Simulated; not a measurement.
# ρ(T) of LuNi2B2C (I4/mmm) in two numbers

Can the computed ρ(T) of LuNi2B2C (I4/mmm) be held by the Bloch–Grüneisen form, and does the fit predict a row it has not seen?

The resistivities were computed with an electronic-structure code (DFT PBEsol, scalar-relativistic, plane waves, PAW) from the linearised Boltzmann equation with harmonic phonons, on q 4×4×4, k 16×16×16, scattering 24×24×24; the fit below is done by hand on them.

## Step 1: Computed resistivities

The structure is tetragonal, space group I4/mmm (No. 139). The conventional cell has a = 3.428 Å, b = 3.428 Å, c = 10.466 Å, α = 90.00°, β = 90.00°, γ = 90.00°. Around Lu on site a lie 4 C at 2.42 Å and 8 B at 2.85 Å. Around Ni on site d lie 4 B at 2.05 Å. Around B on site e lie 1 C at 1.49 Å and 4 Ni at 2.05 Å and 4 Lu at 2.85 Å. C on site b is surrounded by 2 B at 1.49 Å and 4 Lu at 2.42 Å.

This is the relaxed cell of the run, from steps not shown here.

The mean resistivity of the three axes from 50 to 800 K, with one row held back; the colder rows stay outside the fit and test it at the end:

```csv
T (K),ρ (μΩ cm)
50,1.804
80,5.140
100,7.721
150,14.96
200,22.88
273,34.60
300,38.83
400,53.77
500,?
600,80.18
800,103
```

## Step 2: Model and fit

Bloch and Grüneisen's form is ρ(T) = A (T/Θ)⁵ J₅(Θ/T), with J₅(z) the integral of x⁵/((eˣ − 1)(1 − e⁻ˣ)) from 0 to z. It goes as T⁵ far below Θ and as A T/(4Θ) far above. For a trial Θ the best A is the geometric mean of ρ/[(T/Θ)⁵ J₅] over the rows, and the scatter of that ratio measures the fit:

```csv
Θ (K),A (μΩ cm),scatter (%)
168,73.25,24.6
224,105.6,14.2
252,124.3,9.2
280,144.8,6.6
308,167.5,9.2
350,206.1,17.8
420,284.4,33.9
```

The scatter is least at Θ = 280 K, with A = 144.8 μΩ cm (6.6 % r.m.s.).

```csv
T (K),computed,fit
50,1.804,1.654
80,5.140,5.616
100,7.721,8.620
150,14.96,16.08
200,22.88,23.24
273,34.60,33.32
300,38.83,36.98
400,53.77,50.34
600,80.18,76.66
800,103,102.8
```

## Step 3: The row held back

At T = 500 K, Θ/T = 0.560, J₅ = 0.02416 and (T/Θ)⁵ = 18.16, so the fit gives 63.54 μΩ cm. The computed value is 67.50 μΩ cm: the fit is off by -5.87 %. Outside its range, at 20 K, it gives 0.0333 against 0.0625 μΩ cm computed, 0.53 times that; at that temperature the run's own test moves by 7 % between meshes in the component that moves most. Among the rows used, the largest miss is +11.6 %, at 100 K.

## Step 4: What the two numbers mean

Θ = 280 K is 1.10 times ħω_log/k_B (254 K) and 0.15 of the highest phonon frequency (1901 K). The high-temperature slope of the fit, A/(4Θ), is 0.129 μΩ cm/K. The same slope from the run's transport coupling and plasma energy, 2π k_B λ_tr/(ħ ε₀ ω_p²) with λ_tr = 0.927, 0.927, 0.911 (xx, yy, zz) and ħω_p = 4.77, 4.77, 4.63 (xx, yy, zz) eV, is 0.167 μΩ cm/K in the mean of the axes, +28.9 % from it. For comparison, the computed rows rise by 0.114 μΩ cm/K between the two hottest.

## Step 5: Results

```json
{
 "Θ": "280 K",
 "A": "144.8 μΩ cm",
 "scatter of the fit": "6.6 %",
 "held-back row at 500 K, fit against computed": "63.54 against 67.50 μΩ cm"
}
```

What this shows: Two numbers, Θ = 280 K and A = 145 μΩ cm, hold the computed ρ(T) from 50 to 800 K within 6.57 % r.m.s. and predict the held-back row within 5.87 %. At 20 K, outside the rows fitted, it gives 0.53 times the computed value. The misses are not random: the largest is +11.6 %, at 100 K. So large a scatter means that the form does not describe this metal. By the run's own test the resistivity at 300 K moves by 6 % between its two finest scattering meshes, in the component that moves most. Spin–orbit coupling is left out. The relaxed volume lies -2.9 % from the database entry, whose temperature is not recorded here; volume shifts the phonons and ρ. The fit describes the calculation: impurities, thermal expansion, changes of phase and anharmonicity are in neither.

Run time: 9.8 min on 1 × NVIDIA GB200 (shared by up to 2 runs) with 16 threads of Arm Neoverse V2, shared host (DFPT phonons and electron-phonon coupling, PBEsol, LuNi2B2C, 6 atoms, k-mesh 16×16×16, cutoff 420 eV, q-mesh 4×4×4, dense mesh 24×24×24).

[Logs are printed without paths, hosts, clocks, repeated set-up lines and the standing remarks that a program may print on its own settings, such as how far it seeks lower states.]

[Hosts, paths, dates, database ids (printed as entryN), source tags and the programs' standing remarks are cut or masked in the printed files.]
